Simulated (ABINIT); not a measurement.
Planning a run of ABINIT 10.8.3 on BaF2 (Frankdicksonite). The input:

```
acell 3*1.0 Angstrom
rprim 
  0.000000000000 3.100050000000 3.100050000000
  3.100050000000 0.000000000000 3.100050000000
  3.100050000000 3.100050000000 0.000000000000
ntypat 2
znucl 56 9
natom 3
typat 1 2 2
xred 
  0.000000000000 0.000000000000 0.000000000000
  0.250000000000 0.250000000000 0.250000000000
  0.750000000000 0.750000000000 0.750000000000
pp_dirpath "pseudos"
pseudos "Ba.upf, F.upf"
ecut 36
nspinor 2
ngkpt 4 4 4
nshiftk 1
shiftk 0 0 0
kptopt 1
chksymbreak 0
istwfk *1
occopt 1
irdwfk 1
optdriver 3
nband 104
ecuteps 3.6
inclvkb 0
awtr 1
symchi 1
indata_prefix "in"
outdata_prefix "out"
tmpdata_prefix "tmp"
```

```sh
OMP_NUM_THREADS=1 mpirun -n 4 abinit run.abi > log
```

Q: How long will it take on 4 MPI ranks of Arm Neoverse V1, shared host, and how much memory?

It took 96 s; on shared hardware allow 48 s to 3.2 min. Peak host memory was 1.7 GiB.

[Paths, hosts, dates, memory and timing lines, banners, echoed tables and standing remarks are left out of the program output.]

[Logs are printed without paths, hosts, clocks, repeated set-up lines and the standing remarks that a program may print on its own settings, such as how far it seeks lower states.]

[Runs of the session that timed out or met a known fault of the program may be left out.]

[Hosts, paths, dates, database ids (printed as entryN), source tags and the programs' standing remarks are cut or masked in the printed files.]

[G0W0 gaps are taken among the corrected bands and points alone; a level outside them can change the order at an edge.]

[Where the unnamed code stands beside ABINIT at settings called matched, ABINIT's density can come from a denser mesh and the files from another edition; pairs whose starting gaps differed by over 0.03 eV were left out, so agreement reads better than it is.]
